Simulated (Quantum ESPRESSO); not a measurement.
# Bands by layer and vacuum level of monolayer InSe, strain +5 %, part 2 of 3

How far below the vacuum do the levels of monolayer InSe, strain +5 % lie, and where along the normal do they sit? Spin–orbit coupling is left out of the bands unless a step names it.

Quantum ESPRESSO 7.5; DFT, PBEsol, plane waves, ultrasoft GBRV pseudopotentials, scalar-relativistic.

So far, gap on the k-mesh (eV): step 2 (relaxing the atoms) 0.751.

**3. Self-consistent run**

The self-consistent run comes first.

File scf.in:

```
&control
  calculation = 'scf'
  prefix = 'pes'
  outdir = './tmp'
  pseudo_dir = './pp'
  tprnfor = .true.
/
&system
  ibrav = 0
  nat = 4
  ntyp = 2
  ecutwfc = 40.0
  ecutrho = 200.0
  occupations = 'smearing'
  nbnd = 28
  smearing = 'fd'
  degauss = 0.00147
/
&electrons
  conv_thr = 2.4e-08
  mixing_beta = 0.3
  electron_maxstep = 120
  mixing_mode = 'local-TF'
/
ATOMIC_SPECIES
Se 78.9710 se_pbesol_v1.uspp.F.UPF
In 114.8180 in_pbesol_v1.4.uspp.F.UPF
CELL_PARAMETERS angstrom
 4.200000130 0.000000000 0.000000000
 -2.100000060 3.637305110 0.000000000
 0.000000000 0.000000000 20.357711410
ATOMIC_POSITIONS crystal
Se 0.333333330 0.666666670 0.624626760
In 0.666666670 0.333333330 0.568007190
In 0.666666670 0.333333330 0.432048370
Se 0.333333330 0.666666670 0.375483510
K_POINTS automatic
6 6 1 0 0 0
```

Command:

```sh
$ OMP_NUM_THREADS=1 mpirun -n 4 pw.x -nk 4 -in scf.in > scf.out
```

The program printed:

```text
[banner, memory and clock lines left out]
Program PWSCF v.7.5 starts

          URL

     Message from routine setup:
     using ibrav=0 with symmetry is DISCOURAGED, use correct ibrav instead

     G-vector sticks info

     bravais-lattice index     =            0
     lattice parameter (alat)  =       7.9368  a.u.
     unit-cell volume          =    2098.7204 (a.u.)^3
     number of atoms/cell      =            4
     number of atomic types    =            2
     number of electrons       =        38.00
     number of Kohn-Sham states=           28
     kinetic-energy cutoff     =      40.0000  Ry
     charge density cutoff     =     200.0000  Ry
     scf convergence threshold =      2.4E-08
     mixing beta               =       0.3000
     number of iterations used =            8  local-TF  mixing
     Exchange-correlation= SLA  PW   PSX  PSC
                           (   1   4  10   8   0   0   0)

     celldm(1)=   7.936850  celldm(2)=   0.000000  celldm(3)=   0.000000
     celldm(4)=   0.000000  celldm(5)=   0.000000  celldm(6)=   0.000000

     crystal axes: (cart. coord. in units of alat)
               a(1) = (   1.000000   0.000000   0.000000 )
               a(2) = (  -0.500000   0.866025   0.000000 )
               a(3) = (   0.000000   0.000000   4.847074 )

     reciprocal axes: (cart. coord. in units 2 pi/alat)
               b(1) = (  1.000000  0.577351 -0.000000 )
               b(2) = (  0.000000  1.154701  0.000000 )
               b(3) = (  0.000000 -0.000000  0.206310 )

     PseudoPot. # 1 for Se read from file:
     ./pp/se_pbesol_v1.uspp.F.UPF
     Pseudo is Ultrasoft + core correction, Zval =  6.0
     Generated by new atomic code, or converted to UPF format
     Using radial grid of  877 points,  6 beta functions with:
                l(1) =   0
                l(2) =   0
                l(3) =   1
                l(4) =   1
                l(5) =   2
                l(6) =   2
     Q(r) pseudized with  8 coefficients,  rinner =    1.300   1.300   1.300
                                                       1.300   1.300

     PseudoPot. # 2 for In read from file:
     ./pp/in_pbesol_v1.4.uspp.F.UPF
     Pseudo is Ultrasoft + core correction, Zval = 13.0
     Generated by new atomic code, or converted to UPF format
     Using radial grid of  889 points,  6 beta functions with:
                l(1) =   0
                l(2) =   0
                l(3) =   1
                l(4) =   1
                l(5) =   2
                l(6) =   2
     Q(r) pseudized with  6 coefficients,  rinner =    1.400   1.400   1.400
                                                       1.400   1.400

     atomic species   valence    mass     pseudopotential
     Se                6.00    78.97100     Se( 1.00)
     In               13.00   114.81800     In( 1.00)

      6 Sym. Ops. (no inversion) found

   Cartesian axes

     site n.     atom                  positions (alat units)
         1        Se     tau(   1) = (  -0.0000000   0.5773500   3.0276121  )
         2        In     tau(   2) = (   0.5000000   0.2886750   2.7531729  )
         3        In     tau(   3) = (   0.5000000   0.2886750   2.0941704  )
         4        Se     tau(   4) = (  -0.0000000   0.5773500   1.8199964  )

     number of k points=     7  Fermi-Dirac smearing, width (Ry)=  0.0015
                       cart. coord. in units 2pi/alat
        k(    1) = (   0.0000000   0.0000000   0.0000000), wk =   0.0555556
        k(    2) = (   0.0000000   0.1924502   0.0000000), wk =   0.3333333
        k(    3) = (   0.0000000   0.3849004   0.0000000), wk =   0.3333333
        k(    4) = (   0.0000000  -0.5773505   0.0000000), wk =   0.1666667
        k(    5) = (   0.1666667   0.2886753   0.0000000), wk =   0.3333333
        k(    6) = (   0.1666667   0.4811254   0.0000000), wk =   0.6666667
        k(    7) = (   0.3333333   0.5773505   0.0000000), wk =   0.1111111

     Dense  grid:   100103 G-vectors     FFT dimensions: (  36,  36, 180)

     Smooth grid:    71555 G-vectors     FFT dimensions: (  32,  32, 160)

     Initial potential from superposition of free atoms

     starting charge      34.9999, renormalised to      38.0000

     negative rho (up, down):  3.760E-04 0.000E+00
     Starting wfcs are   26 randomized atomic wfcs +    2 random wfcs

     per-process dynamical memory:    75.7 Mb

     Self-consistent Calculation

     iteration #  1     ecut=    40.00 Ry     beta= 0.30
     Davidson diagonalization with overlap
     ethr =  1.00E-02,  avg # of iterations =  7.4

     negative rho (up, down):  1.449E-04 0.000E+00

     total energy              =    -353.73577705 Ry
     estimated scf accuracy    <       3.98070460 Ry

     iteration #  2     ecut=    40.00 Ry     beta= 0.30
     Davidson diagonalization with overlap
     ethr =  1.00E-02,  avg # of iterations =  1.0

     negative rho (up, down):  1.880E-04 0.000E+00

     total energy              =    -352.76178843 Ry
     estimated scf accuracy    <       1.96565427 Ry

     iteration #  3     ecut=    40.00 Ry     beta= 0.30
     Davidson diagonalization with overlap
     ethr =  5.17E-03,  avg # of iterations =  2.0

     negative rho (up, down):  2.137E-04 0.000E+00

     total energy              =    -353.09532243 Ry
     estimated scf accuracy    <       0.08028633 Ry

     iteration #  4     ecut=    40.00 Ry     beta= 0.30
     Davidson diagonalization with overlap
     ethr =  2.11E-04,  avg # of iterations = 10.0

     negative rho (up, down):  1.917E-04 0.000E+00

     total energy              =    -353.09891252 Ry
     estimated scf accuracy    <       0.02293363 Ry

     iteration #  5     ecut=    40.00 Ry     beta= 0.30
     Davidson diagonalization with overlap
     ethr =  6.04E-05,  avg # of iterations =  2.0

     negative rho (up, down):  1.804E-04 0.000E+00

     total energy              =    -353.10361755 Ry
     estimated scf accuracy    <       0.00159223 Ry

     iteration #  6     ecut=    40.00 Ry     beta= 0.30
     Davidson diagonalization with overlap
     ethr =  4.19E-06,  avg # of iterations =  6.4

     negative rho (up, down):  3.492E-04 0.000E+00

     total energy              =    -353.10320535 Ry
     estimated scf accuracy    <       0.00099071 Ry

     iteration #  7     ecut=    40.00 Ry     beta= 0.30
     Davidson diagonalization with overlap
     ethr =  2.61E-06,  avg # of iterations =  4.1

     negative rho (up, down):  4.242E-04 0.000E+00

     total energy              =    -353.10340663 Ry
     estimated scf accuracy    <       0.00002938 Ry

     iteration #  8     ecut=    40.00 Ry     beta= 0.30
     Davidson diagonalization with overlap
     ethr =  7.73E-08,  avg # of iterations =  5.0

     negative rho (up, down):  5.870E-04 0.000E+00

     total energy              =    -353.10342191 Ry
     estimated scf accuracy    <       0.00001069 Ry

     iteration #  9     ecut=    40.00 Ry     beta= 0.30
     Davidson diagonalization with overlap
     ethr =  2.81E-08,  avg # of iterations =  2.0

     negative rho (up, down):  6.257E-04 0.000E+00

     total energy              =    -353.10342369 Ry
     estimated scf accuracy    <       0.00000167 Ry

     iteration # 10     ecut=    40.00 Ry     beta= 0.30
     Davidson diagonalization with overlap
     ethr =  4.39E-09,  avg # of iterations =  2.0

     negative rho (up, down):  6.048E-04 0.000E+00

     total energy              =    -353.10342374 Ry
     estimated scf accuracy    <       0.00000204 Ry

     iteration # 11     ecut=    40.00 Ry     beta= 0.30
     Davidson diagonalization with overlap
     ethr =  4.39E-09,  avg # of iterations =  2.0

     negative rho (up, down):  5.644E-04 0.000E+00

     total energy              =    -353.10342355 Ry
     estimated scf accuracy    <       0.00000090 Ry

     iteration # 12     ecut=    40.00 Ry     beta= 0.30
     Davidson diagonalization with overlap
     ethr =  2.36E-09,  avg # of iterations =  1.4

     negative rho (up, down):  4.153E-04 0.000E+00

     total energy              =    -353.10342285 Ry
     estimated scf accuracy    <       0.00000044 Ry

     iteration # 13     ecut=    40.00 Ry     beta= 0.30
     Davidson diagonalization with overlap
     ethr =  1.15E-09,  avg # of iterations =  2.9

     negative rho (up, down):  3.762E-04 0.000E+00

     total energy              =    -353.10342292 Ry
     estimated scf accuracy    <       0.00000004 Ry

     iteration # 14     ecut=    40.00 Ry     beta= 0.30
     Davidson diagonalization with overlap
     ethr =  1.02E-10,  avg # of iterations =  2.0

     negative rho (up, down):  3.613E-04 0.000E+00

     total energy              =    -353.10342295 Ry
     estimated scf accuracy    <       0.00000003 Ry

     iteration # 15     ecut=    40.00 Ry     beta= 0.30
     Davidson diagonalization with overlap
     ethr =  6.61E-11,  avg # of iterations =  2.0

     negative rho (up, down):  3.414E-04 0.000E+00

     End of self-consistent calculation

          k = 0.0000 0.0000 0.0000 (  8855 PWs)   bands (ev):

   -15.7235 -15.5027 -15.5027 -15.4062 -15.4062 -15.4020 -15.4020 -15.2263
   -15.2263 -15.2162 -14.0853 -13.9173  -6.7504  -4.2932  -2.5111  -2.5111
    -2.4109  -2.4109  -1.5465  -0.6674   0.6267   2.7983   2.7983   3.8326
     4.0540   4.0957   4.0957   4.8054

          k = 0.0000 0.1925 0.0000 (  8922 PWs)   bands (ev):

   -15.7210 -15.5628 -15.5019 -15.4860 -15.4147 -15.3944 -15.3887 -15.2563
   -15.2279 -15.1475 -13.8686 -13.7225  -6.7255  -4.6926  -3.5319  -3.1285
    -2.7952  -2.6573  -1.4188   0.3534   1.2744   2.2594   3.1113   3.3974
     4.1190   4.3817   4.6642   5.0169

          k = 0.0000 0.3849 0.0000 (  8964 PWs)   bands (ev):

   -15.7337 -15.6424 -15.6012 -15.5024 -15.4273 -15.3679 -15.3614 -15.2691
   -15.2310 -15.0930 -13.4117 -13.3068  -6.9915  -5.8622  -4.1880  -3.2701
    -3.1392  -3.0786  -1.8733   0.6677   0.6782   2.9868   2.9947   3.4209
     4.7988   4.9705   5.6033   5.6123

          k = 0.0000-0.5774 0.0000 (  9006 PWs)   bands (ev):

   -15.7572 -15.6572 -15.6468 -15.5035 -15.4330 -15.3535 -15.3478 -15.2739
   -15.2325 -15.0737 -13.1563 -13.0760  -7.3246  -6.4392  -4.0156  -3.4759
    -3.2637  -2.9931  -2.4177   0.4876   0.5133   2.7135   2.9171   3.4558
     5.5204   5.8578   5.9754   6.3085

          k = 0.1667 0.2887 0.0000 (  8978 PWs)   bands (ev):

   -15.7248 -15.6279 -15.5739 -15.5049 -15.4205 -15.3791 -15.3713 -15.2639
   -15.2320 -15.1045 -13.5315 -13.4158  -6.8466  -5.4927  -4.0033  -3.5065
    -3.2664  -3.1304  -1.6334   1.0863   1.5901   2.1611   3.2715   3.3883
     4.0883   4.7297   5.0937   5.3651

          k = 0.1667 0.4811 0.0000 (  8965 PWs)   bands (ev):

   -15.7485 -15.6587 -15.6416 -15.5104 -15.4239 -15.3643 -15.3549 -15.2660
   -15.2375 -15.0757 -13.1591 -13.0783  -7.2006  -6.2583  -4.2769  -3.8671
    -3.6786  -2.9002  -2.2680   1.1699   1.1742   2.6136   3.3052   3.3558
     4.8359   5.7061   5.7370   6.0633

          k = 0.3333 0.5774 0.0000 (  9018 PWs)   bands (ev):

   -15.7535 -15.6641 -15.6576 -15.5180 -15.4157 -15.3706 -15.3550 -15.2531
   -15.2507 -15.0696 -13.0256 -12.9582  -7.2417  -6.3293  -4.7887  -4.4438
    -3.3105  -2.7809  -2.6348   1.1836   1.5149   2.5614   3.8304   4.0638
     5.1809   5.6366   6.0701   6.2098

     the Fermi energy is    -1.0249 ev

!    total energy              =    -353.10342299 Ry
     estimated scf accuracy    <          3.6E-09 Ry
     smearing contrib. (-TS)   =      -0.00000000 Ry
     internal energy E=F+TS    =    -353.10342299 Ry

     The total energy is F=E-TS. E is the sum of the following terms:
     one-electron contribution =   -1094.74282524 Ry
     hartree contribution      =     561.85062339 Ry
     xc contribution           =    -133.48353234 Ry
     ewald contribution        =     313.27231120 Ry

     convergence has been achieved in  15 iterations

     negative rho (up, down):  3.414E-04 0.000E+00

     Forces acting on atoms (cartesian axes, Ry/au):

     atom    1 type  1   force =     0.00000000    0.00000000    0.00297890
     atom    2 type  2   force =     0.00000000    0.00000000    0.00043394
     atom    3 type  2   force =     0.00000000   -0.00000000   -0.00021244
     atom    4 type  1   force =     0.00000000    0.00000000   -0.00320040

     Total force =     0.004399     Total SCF correction =     0.000070

     XML data file, charge density, pseudopotentials, collected wavefunctions

                                        0.00s GPU  (     127 calls)
```

It took 18 s on 4 MPI ranks of AMD EPYC 9R14 (Zen 4), shared host; 73 s of CPU time.

This step gave:

```yaml
free_energy: -4804.2168 eV
fermi_energy: -1.025 eV
```

**4. Planar potential and vacuum level**

pp.x writes the bare plus Hartree potential and average.x takes its planar mean, whose flat part in the vacuum is the vacuum level.

File pp.in:

```
&inputpp
  prefix = 'pes'
  outdir = './tmp'
  filplot = 'v.dat'
  plot_num = 11
/
```

File average.in:

```
1
v.dat
1.0
400
3
3.779
```

Command:

```sh
$ OMP_NUM_THREADS=1 pp.x -in pp.in > pp.out
$ OMP_NUM_THREADS=1 average.x < average.in > average.out
```

The program printed:

```text
[banner, memory and clock lines left out]
Program POST-PROC v.7.5 starts

          URL

     ./tmp/pes.save/

     IMPORTANT: XC functional enforced from input :
     Exchange-correlation= PBESOL
                           (   1   4  10   8   0   0   0)
     Any further DFT definition will be discarded
     Please, verify this is what you really want

     G-vector sticks info

     negative rho (up, down):  3.414E-04 0.000E+00

     Calling punch_plot, plot_num =  11
     Writing data to file  v.dat
     Message from routine chdens:
     namelist plot not found or invalid, exiting
```

Run time: 3.5 s. Hardware: 1 MPI rank.

Numbers from this step:

| Property | Result |
| --- | --- |
| ionisation potential, upper face | 5.744 eV |
| upper vacuum level less the lowest empty level (Kohn–Sham affinity) | 4.993 eV |
| ionisation potential, lower face | 5.744 eV |

From the valence-band maximum. Table of planar mean, electrostatic potential by z:

```csv
z (Å),"planar mean, electrostatic potential (eV)"
0,5.74
1,5.74
2,5.74
3,5.74
4,5.74
5,5.73
6,5.46
7,0.371
8,-9.16
9,-7.37
10,2.91
11,-3.23
12,-8.10
13,-6.19
14,4.92
15,5.70
16,5.74
17,5.74
18,5.74
19,5.74
20,5.74
```

(Part 2 of 3 ends here.)

[Logs are printed without paths, hosts, clocks, repeated set-up lines and the standing remarks that a program may print on its own settings, such as how far it seeks lower states.]

[Hosts, paths, dates, database ids (printed as entryN), source tags and the programs' standing remarks are cut or masked in the printed files.]

[Maps of the electrostatic potential energy from the unnamed code leave out the sawtooth potential of an applied field or a dipole correction, so their vacuum need not be flat; work functions include it.]
